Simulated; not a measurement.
## EuCu2Sn2: parallel and opposed starts

Does EuCu2Sn2 prefer parallel or opposed moments?

Program: an electronic-structure code. Level of theory: LDA with U = 6 eV on Eu f; plane-wave spin-polarised DFT, collinear, default PAW files, self-consistent single point. Results are calculated unless marked as measured.

### 1. Starting point

The structure is monoclinic, space group C2/m (No. 12). Conventional cell: a = 11.174 Å, b = 4.290 Å, c = 4.757 Å, α = 90.00°, β = 108.69°, γ = 90.00°. Eu has 6 Cu at 3.17 to 3.35 Å and 4 Sn at 3.43 Å nearest. Nearest to Cu lie 2 Cu at 2.58 Å and 4 Sn at 2.59 to 2.65 Å and 3 Eu at 3.17 to 3.35 Å. Nearest to Sn lie 4 Cu at 2.59 to 2.65 Å and 3 Sn at 3.00 to 3.47 Å and 2 Eu at 3.43 Å. Farther neighbours are not listed.

### 2. Start 1: ferro +

The first start has every moment pointing the same way.

input.yaml reads:

```yaml
crystal:
  lattice:
    - [5.5867565948, -2.14516121, 0.0]
    - [5.5867565948, 2.14516121, 0.0]
    - [-1.5245850543, 0.0, 4.5056535195]
  atoms:
    - { symbol: Eu, position: [0.0, 0.0, 0.0], spin: 7.0 }
    - { symbol: Cu, position: [0.25785662, 0.25785662, 0.85591815] }
    - { symbol: Cu, position: [0.74214338, 0.74214338, 0.14408185] }
    - { symbol: Sn, position: [0.64098074, 0.64098074, 0.57185733] }
    - { symbol: Sn, position: [0.35901926, 0.35901926, 0.42814267] }
magnetization:
  spin_polarized: true
kpoints:
  mp_grid: { grid: [10, 10, 10] }
hamiltonian:
  xc: lda
  hubbard:
    sites: [{ species: Eu, l: f, u_eff: 6.0 }]
    projectors: ortho-atomic
scf:
  occupations: { method: fermi_dirac, width: 0.1 }
  lower_state_search: "off"
checkpoint:
  write: ground.run
  compress: false
  write_wavefunctions: false
  write_every: 100000
```

Started as:

```
dft run input.yaml --threads 4 --pin off --max-ram 8192MiB --backend cpu --events-out ev --progress --plain --runs-dir out
```

Numbers of over 12 decimals in the logs are rounded to 6 here.

Log:

```text
Engine: dft, aarch64-unknown-linux-gnu
Pseudopotentials: kind: paw
Pseudopotential: Eu, paw, valence charge 17, recommended cutoff 420 eV (normal), Eu.paw
Pseudopotential: Cu, paw, valence charge 19, recommended cutoff 420 eV (normal), Cu.paw
Pseudopotential: Sn, paw, valence charge 14, recommended cutoff 420 eV (normal), Sn.paw
Functional definition: SPW92
  exchange = slater_x
  correlation = pw_c
Crystal: 5 atoms, lattice volume = 107.996 Å³
Basis set: ecut = 420 eV, 2101 PW (Γ)
Bands: 54, of which v1, the nominal top of the filled ones, is band 42 counted from 1 (41 counted from 0)
Symmetry: 4 space group operations
Space group: C2/m (ITA 12), of the structure as read, at distance tolerance 4.8e-5 Å
Magnetic group: BNS 12.58 (UNI 65), of the structure as read, at distance tolerance 4.8e-5 Å
k-points: 282 of 1000
Non-local potential: Eu, projectors of the file, l = 0: 3, l = 1: 2, l = 2: 2, l = 3: 3
Non-local potential: Cu, projectors of the file, l = 0: 3, l = 1: 2, l = 2: 3, l = 3: 1
Non-local potential: Sn, projectors of the file, l = 0: 2, l = 1: 2, l = 2: 2, l = 3: 2
PAW form: soft (Blöchl's): semilocal exchange-correlation on the pseudo side does not see the compensation charge
PAW frozen core: Eu, regenerated for the run's functional, and the local potential with it (the file was generated under x = pbe(κ = 0.804, μ = 0.219515), c = pbe(β = 0.066725))
PAW frozen core: Cu, regenerated for the run's functional, and the local potential with it (the file was generated under x = pbe(κ = 0.804, μ = 0.219515), c = pbe(β = 0.066725))
PAW frozen core: Sn, regenerated for the run's functional, and the local potential with it (the file was generated under x = pbe(κ = 0.804, μ = 0.219515), c = pbe(β = 0.066725))
PAW one-centre angular grid: Eu, 590 points (default); XC on 64 Gauss nodes
PAW one-centre angular grid: Cu, 590 points (default); XC on 64 Gauss nodes
PAW one-centre angular grid: Sn, 590 points (default); XC on 64 Gauss nodes
Initial density: superposition of atomic densities (chi_scale 0.1, normalization cell)
Starting moments: Σ|m| = 7 μB on 1 of 5 sites
Initial wavefunctions: pseudopotential atomic-orbital guess
Functional: x = slater, c = lda
SCF iter   1: F=—  HF=-33440.315897 eV  |F-HF|=—  |Δ(HF+E_count)|=         —  Δρ=2.31e-1 (↑2.31e-1 ↓1.85e-1)  dr2=4.48e1  dr2_m=3.00e1  M=7.467 μB ∫|m|=7.674 μB  β_m=1.00  ethr=3.10e-3  ⟨swp⟩=6.6  Hψ=113557  notcnv=0  defer=4
preconditioner: auto → Kerker (q_TF=auto, 2.611 Å⁻¹)  [metal: Δε(μ)=0.000 eV  Ē_g=13.384 eV  σ=0.100 eV  W_gap=0.00  n_scr=32 (ndim 8)  ℏωp=28.8 eV  f_vac=0.000  D(μ)=3.37/eV (n_scr^D=28)]
spin=Collinear: Kerker preconditioning applied to the charge; magnetization (m = ρ↑ − ρ↓) channel mixes plain (no charge-response kernel on spin).
SCF iter   2: F=—  HF=-33431.037248 eV  |F-HF|=—  |Δ(HF+E_count)|=    9.28e0  Δρ=5.26e-2 (↑5.26e-2 ↓3.75e-2)  dr2=3.49e0  dr2_m=5.68e-1  M=7.202 μB ∫|m|=7.300 μB  β_m=1.00  ethr=3.10e-3  ⟨swp⟩=3.5  Hψ=83350  notcnv=0  defer=2293
SCF iter   3: F=—  HF=-33432.862513 eV  |F-HF|=—  |Δ(HF+E_count)|=    1.83e0  Δρ=2.18e-2 (↑2.18e-2 ↓1.20e-2)  dr2=1.05e0  dr2_m=6.59e-2  M=7.151 μB ∫|m|=7.241 μB  β_m=1.00  ethr=3.10e-3  ⟨swp⟩=2.4  Hψ=63330  notcnv=0  defer=2629
SCF iter   4: F=—  HF=-33435.051997 eV  |F-HF|=—  |Δ(HF+E_count)|=    2.19e0  Δρ=9.35e-3 (↑9.35e-3 ↓8.12e-3)  dr2=2.25e-1  dr2_m=9.89e-3  M=7.096 μB ∫|m|=7.182 μB  β_m=1.00  ethr=1.26e-3  ⟨swp⟩=3.2  Hψ=62319  notcnv=0  defer=2348
SCF iter   5: F=—  HF=-33436.811357 eV  |F-HF|=—  |Δ(HF+E_count)|=    1.76e0  Δρ=6.95e-3 (↑6.95e-3 ↓6.55e-3)  dr2=1.35e-1  dr2_m=6.29e-4  M=7.107 μB ∫|m|=7.182 μB  β_m=1.00  ethr=2.71e-4  ⟨swp⟩=2.1  Hψ=57681  notcnv=0  defer=2372
SCF iter   6: F=—  HF=-33437.345202 eV  |F-HF|=—  |Δ(HF+E_count)|=   5.34e-1  Δρ=7.80e-3 (↑7.80e-3 ↓7.01e-3)  dr2=1.70e-1  dr2_m=2.87e-3  M=7.089 μB ∫|m|=7.163 μB  β_m=0.30  ethr=1.63e-4  ⟨swp⟩=2.1  Hψ=56321  notcnv=0  defer=2331
SCF iter   7: F=—  HF=-33437.578764 eV  |F-HF|=—  |Δ(HF+E_count)|=   2.34e-1  Δρ=2.20e-3 (↑2.20e-3 ↓1.94e-3)  dr2=1.77e-2  dr2_m=6.24e-4  M=7.097 μB ∫|m|=7.169 μB  β_m=1.00  ethr=1.63e-4  ⟨swp⟩=2.1  Hψ=54618  notcnv=0  defer=2344
SCF iter   8: F=—  HF=-33437.681118 eV  |F-HF|=—  |Δ(HF+E_count)|=   1.02e-1  Δρ=1.03e-3 (↑1.03e-3 ↓1.01e-3)  dr2=2.16e-3  dr2_m=1.08e-4  M=7.093 μB ∫|m|=7.164 μB  β_m=1.00  ethr=2.13e-5  ⟨swp⟩=2.2  Hψ=50436  notcnv=0  defer=2344
SCF iter   9: F=—  HF=-33437.733808 eV  |F-HF|=—  |Δ(HF+E_count)|=   5.27e-2  Δρ=1.33e-3 (↑1.33e-3 ↓1.25e-3)  dr2=3.84e-3  dr2_m=1.45e-4  M=7.089 μB ∫|m|=7.162 μB  β_m=0.30  ethr=2.60e-6  ⟨swp⟩=2.1  Hψ=54151  notcnv=0  defer=2341
SCF iter  10: F=—  HF=-33437.755979 eV  |F-HF|=—  |Δ(HF+E_count)|=   2.22e-2  Δρ=8.30e-4 (↑7.69e-4 ↓8.30e-4)  dr2=1.69e-3  dr2_m=5.85e-5  M=7.091 μB ∫|m|=7.162 μB  β_m=1.00  ethr=2.60e-6  ⟨swp⟩=2.0  Hψ=46165  notcnv=0  defer=2323
SCF iter  11: F=—  HF=-33437.767134 eV  |F-HF|=—  |Δ(HF+E_count)|=   1.12e-2  Δρ=1.75e-4 (↑1.40e-4 ↓1.75e-4)  dr2=8.22e-5  dr2_m=1.03e-5  M=7.091 μB ∫|m|=7.162 μB  β_m=0.30  ethr=2.04e-6  ⟨swp⟩=2.0  Hψ=38497  notcnv=0  defer=2322
Mixer restart at iter 11: flushing history
spin-set hold released at iteration 11 (settled: charge residual and site-moment steps within their bounds): the magnetisation degrees of freedom join the quasi-Newton model from the next iteration; the mixer history was flushed
SCF iter  12: F=—  HF=-33437.772461 eV  |F-HF|=—  |Δ(HF+E_count)|=   5.33e-3  Δρ=1.76e-4 (↑1.58e-4 ↓1.76e-4)  dr2=4.60e-5  dr2_m=2.05e-5  M=7.091 μB ∫|m|=7.162 μB  β_m=0.64  ethr=9.91e-8  ⟨swp⟩=2.5  Hψ=48425  notcnv=0  defer=2320
SCF iter  13: F=—  HF=-33437.777852 eV  |F-HF|=—  |Δ(HF+E_count)|=   5.39e-3  Δρ=1.35e-4 (↑1.29e-4 ↓1.35e-4)  dr2=2.41e-5  dr2_m=8.80e-6  M=7.091 μB ∫|m|=7.161 μB  β_m=0.70  ethr=5.54e-8  ⟨swp⟩=3.0  Hψ=54301  notcnv=0  defer=2320
SCF iter  14: F=—  HF=-33437.777869 eV  |F-HF|=—  |Δ(HF+E_count)|=   1.73e-5  Δρ=1.98e-4 (↑1.98e-4 ↓1.88e-4)  dr2=1.02e-4  dr2_m=2.00e-6  M=7.091 μB ∫|m|=7.161 μB  β_m=0.54  ethr=2.90e-8  ⟨swp⟩=2.0  Hψ=51893  notcnv=0  defer=2320  recentre
SCF iter  15: F=—  HF=-33437.777850 eV  |F-HF|=—  |Δ(HF+E_count)|=   1.92e-5  Δρ=3.16e-5 (↑3.16e-5 ↓2.80e-5)  dr2=2.96e-6  dr2_m=6.34e-7  M=7.091 μB ∫|m|=7.161 μB  β_m=0.77  ethr=2.90e-8  ⟨swp⟩=2.0  Hψ=51839  notcnv=0  defer=2321
SCF iter  16: F=—  HF=-33437.777850 eV  |F-HF|=—  |Δ(HF+E_count)|=   2.42e-7  Δρ=9.56e-6 (↑9.56e-6 ↓8.15e-6)  dr2=6.16e-7  dr2_m=1.28e-8  M=7.091 μB ∫|m|=7.161 μB  β_m=0.88  ethr=3.57e-9  ⟨swp⟩=2.2  Hψ=41353  notcnv=0  defer=2321
SCF iter  17: F=—  HF=-33437.777850 eV  |F-HF|=—  |Δ(HF+E_count)|=   4.73e-8  Δρ=1.05e-5 (↑1.05e-5 ↓6.69e-6)  dr2=1.81e-7  dr2_m=2.23e-8  M=7.091 μB ∫|m|=7.161 μB  β_m=0.74  ethr=7.42e-10  ⟨swp⟩=2.0  Hψ=40964  notcnv=0  defer=2321
SCF iter  18: F=-33437.777850 eV  HF=-33437.777850 eV  |F-HF|=1.76e-8  |Δ(HF+E_count)|=   6.55e-8  Δρ=3.21e-6 (↑3.21e-6 ↓1.24e-6)  dr2=1.99e-8  dr2_m=1.48e-9  M=7.091 μB ∫|m|=7.161 μB  ethr=1.20e-10  ⟨swp⟩=11.8  Hψ=122536  notcnv=0
SCF 1 converged in 18 iterations: F = -33437.777850 eV  dr2 = 1.99e-8
  greatest PAW one-centre occupation: 1.000 electrons in one spin orbital (limit 2), on the Cu atom at site 2 (counted from 0), in its partial waves of l = 0
SCF converged after 18 iterations
Magnetization: 7.0911 μB (45.0456 up, 37.9544 down)
Absolute magnetization: 7.1636 μB (∫|ρ↑−ρ↓|, with the PAW one-centre terms)
Spin contamination: 0.0816 ħ² per cell (⟨S²⟩ above its minimum at these occupations)
Per-site moments (μB) at R_I (Å): [(6.912818, 1.306823), (-0.00301055, 1.064983), (-0.00301055, 1.064983), (-0.00527872, 1.068835), (-0.00527872, 1.068835)]
Free energy (F): -33437.777850 eV
Harris-Foulkes:  -33437.777850 eV  (|F-HF|=1.76e-8)
Internal energy: -33437.705828 eV  (E = F + TS)
E sigma→0 (E₀):  -33437.741839 eV
Entropy (-TS):   -0.072022 eV (-14.404 meV/atom)
Fermi energy:    12.212041 eV
--- Per-component energies (eV) ---
  E_band       = -999.582316
  E_kinetic    = 1329.963401
  E_local      = -14371.367700  (includes V_loc(G=0)·N_el)
  E_nonlocal   = 1221.536688
  E_hartree    = 6662.805523
  E_xc         = -1111.085381
  E_vxc        = -630.097747  (∫ρ·V_xc dr)
  E_hubbard    = 0.173750  (on-site DFT+U / exact-exchange correction)
  E_vhub       = -20.524114  (the Hubbard potential's part of the band-sum identity)
  E_paw        = -17373.673364  (= ΣΔE_a)
  E_vpaw       = -1854.695013  (= ΣTr[D̂ρ^β])
  E_aug_tail   = 0.000426  (compensation charges beyond the density's cutoff)
  E_ewald      = -9798.943175
  E_core_change = 2.884005  (= ΣΔE_core)
  E_smearing   = -0.072022  (= −TS)
  E_closure    = 0.000000  (closes the sum)
  Σ components = -33437.777850   (vs F -33437.777850, Δ=0.00e0)
Occupation matrices written to <dir>
```

Run time: 75 s. Hardware: 4 threads of Arm Neoverse V2, shared host; peak memory 2.5 GiB; 4.7 min of CPU time.

Site moment by atom:

| atom | site moment (μB) |
| --- | --- |
| Eu1 | 6.91 |
| Cu2 | 0.00 |
| Cu3 | 0.00 |
| Sn4 | -0.01 |
| Sn5 | -0.01 |

The run ends ferromagnetic, with moments up to 6.91 μB.

### 3. Run 2 (antiferro q=(0,1/2,1/2) +−)

Wavevectors q are in fractions of the reciprocal vectors of the first cell as typed.

Opposed moments come next; the k mesh has the same density, so that energies compare.

The cell is doubled to 10 atoms to hold this order.

input.yaml, the sections that differ from step 2:

```yaml
crystal:
  lattice:
    - [5.5867565948, -2.14516121, 0.0]
    - [11.1735131896, 4.29032242, 0.0]
    - [4.0621715405, 2.14516121, 4.5056535195]
  atoms:
    - { symbol: Eu, position: [0.0, 0.0, 0.0], spin: 7.0 }
    - { symbol: Eu, position: [0.0, 0.5, 0.0], spin: -7.0 }
    - { symbol: Cu, position: [0.25785662, 0.700969235, 0.85591815] }
    - { symbol: Cu, position: [0.25785662, 0.200969235, 0.85591815] }
    - { symbol: Cu, position: [0.74214338, 0.299030765, 0.14408185] }
    - { symbol: Cu, position: [0.74214338, 0.799030765, 0.14408185] }
    - { symbol: Sn, position: [0.64098074, 0.034561705, 0.57185733] }
    - { symbol: Sn, position: [0.64098074, 0.534561705, 0.57185733] }
    - { symbol: Sn, position: [0.35901926, 0.965438295, 0.42814267] }
    - { symbol: Sn, position: [0.35901926, 0.465438295, 0.42814267] }
kpoints:
  mp_grid: { grid: [10, 5, 10] }
# magnetization, hamiltonian, scf, checkpoint: as in step 2
```

Log:

```text
[...]
Crystal: 10 atoms, lattice volume = 215.992 Å³
Basis set: ecut = 420 eV, 4211 PW (Γ)
Bands: 108, of which v1, the nominal top of the filled ones, is band 83 counted from 1 (82 counted from 0)
Symmetry: 2 space group operations
[...]
k-points: 252 of 500
[...]
Starting moments: Σ|m| = 14 μB on 2 of 10 sites
Starting magnetic order: antiferromagnet; a translation exchanges its spin sublattices: spin-degenerate at every k-point
[...]
the translation (0, 0.5, 0) carries every atom to within crystal.symmetry.tolerance of an atom of its element with the starting moment reversed, but both spin channels are solved: the dense FFT box has an odd point count along it
SCF iter   1: F=—  HF=-66880.708047 eV  |F-HF|=—  |Δ(HF+E_count)|=         —  Δρ=2.09e-1 (↑2.09e-1 ↓2.09e-1)  dr2=9.06e1  dr2_m=6.00e1  M=-0.000 μB ∫|m|=15.302 μB  β_m=1.00  ethr=3.10e-3  ⟨swp⟩=6.0  Hψ=202546  notcnv=0  defer=255
[...]
SCF iter  21: F=-66875.555906 eV  HF=-66875.555906 eV  |F-HF|=6.40e-10  |Δ(HF+E_count)|=   2.62e-9  Δρ=2.74e-7 (↑2.68e-7 ↓2.74e-7)  dr2=5.76e-10  dr2_m=5.40e-11  M=-0.000 μB ∫|m|=14.286 μB  ethr=7.08e-12  ⟨swp⟩=2.1  Hψ=133379  notcnv=0
SCF 1 converged in 21 iterations: F = -66875.555906 eV  dr2 = 5.76e-10
[...]
SCF converged after 21 iterations
an eigenvalue changed by more than its tolerance at an iteration that met the thresholds in force, so the SCF went on 2 times: the last check was not made
the last check of whether an eigenvalue changes by more than its tolerance under the output density was not made (no_room)
Magnetization: -0.0000 μB (83.0000 up, 83.0000 down)
Absolute magnetization: 14.2979 μB (∫|ρ↑−ρ↓|, with the PAW one-centre terms)
[...]
Per-site moments (μB) at R_I (Å): [(6.912334, 1.306823), (-6.912334, 1.306823), (0.00190807, 1.064983), (-0.00190808, 1.064983), (0.00190807, 1.064983), (-0.00190808, 1.064983), (0.0007929, 1.068835), (-0.0007929, 1.068835), (0.0007929, 1.068835), (-0.0007929, 1.068835)]
Free energy (F): -66875.555906 eV
[...]
Internal energy: -66875.411299 eV  (E = F + TS)
E sigma→0 (E₀):  -66875.483602 eV
Entropy (-TS):   -0.144607 eV (-14.461 meV/atom)
Fermi energy:    12.210911 eV
[...]
Occupation matrices written to <dir>
```

Elapsed: 6.1 min, on 4 threads; peak memory 7.4 GiB; 24 min of CPU time.

Site moment by atom:

| atom | site moment (μB) |
| --- | --- |
| Eu1 | 6.91 |
| Eu2 | -6.91 |
| Cu3 | 0.00 |
| Cu4 | 0.00 |
| Cu5 | 0.00 |
| Cu6 | 0.00 |
| Sn7 | 0.00 |
| Sn8 | 0.00 |
| Sn9 | 0.00 |
| Sn10 | 0.00 |

The run ends antiferromagnetic, with moments up to 6.91 μB.

### 4. Order 3, typed as antiferro q=(1/2,1/2,1/2) +−

A self-consistent run from these starting moments shows which magnetic state they lead to.

This order needs a doubled cell of 10 atoms.

This run holds the same structure in another cell (a 5.984 → 11.969 Å, b 11.969 → 11.174 Å, α 44.9 → 50.9°, β 62.0 → 44.9°, γ 42.0 → 21.0°).

input.yaml, the sections that differ from step 3:

```yaml
crystal:
  lattice:
    - [11.1735131896, -4.29032242, 0.0]
    - [11.1735131896, 0.0, 0.0]
    - [4.0621715405, -2.14516121, 4.5056535195]
  atoms:
    - { symbol: Eu, position: [0.0, 0.0, 0.0], spin: 7.0 }
    - { symbol: Eu, position: [0.5, 0.0, 0.0], spin: -7.0 }
    - { symbol: Cu, position: [0.572040925, 0.25785662, 0.85591815] }
    - { symbol: Cu, position: [0.072040925, 0.25785662, 0.85591815] }
    - { symbol: Cu, position: [0.927959075, 0.74214338, 0.14408185] }
    - { symbol: Cu, position: [0.427959075, 0.74214338, 0.14408185] }
    - { symbol: Sn, position: [0.714071335, 0.64098074, 0.57185733] }
    - { symbol: Sn, position: [0.214071335, 0.64098074, 0.57185733] }
    - { symbol: Sn, position: [0.785928665, 0.35901926, 0.42814267] }
    - { symbol: Sn, position: [0.285928665, 0.35901926, 0.42814267] }
kpoints:
  mp_grid: { grid: [5, 10, 10] }
# magnetization, hamiltonian, scf, checkpoint: as in step 3
```

Log:

```text
[...]
Free energy (F): -66875.554619 eV
[...]
Internal energy: -66875.409818 eV  (E = F + TS)
E sigma→0 (E₀):  -66875.482219 eV
Entropy (-TS):   -0.144801 eV (-14.480 meV/atom)
Fermi energy:    12.209785 eV
[...]
Occupation matrices written to <dir>
[key lines of the parts left out:]
SCF converged after 19 iterations
Magnetization: -0.0000 μB (83.0000 up, 83.0000 down)
```

Elapsed: 2.7 min, on 4 threads; peak memory 4.9 GiB; 11 min of CPU time.

Site moment by atom:

| atom | site moment (μB) |
| --- | --- |
| Eu1 | 6.91 |
| Eu2 | -6.91 |
| Cu3 | 0.00 |
| Cu4 | 0.00 |
| Cu5 | 0.00 |
| Cu6 | 0.00 |
| Sn7 | 0.00 |
| Sn8 | 0.00 |
| Sn9 | 0.00 |
| Sn10 | 0.00 |

The run ends antiferromagnetic, with moments up to 6.91 μB, 0.108 meV an atom above the first run in free energy.

[end of part 1 of 2]

[Logs and program files are shortened in this print: banners, set-up blocks, solver, clock and traceback lines can be left out without a mark of their own.]

[Logs are printed without paths, hosts, clocks, repeated set-up lines and the standing remarks that a program may print on its own settings, such as how far it seeks lower states.]

[Hosts, paths, dates, database ids (printed as entryN), source tags and the programs' standing remarks are cut or masked in the printed files.]

[Where a cell is said to come from a database of computed structures, the database is the Materials Project.]
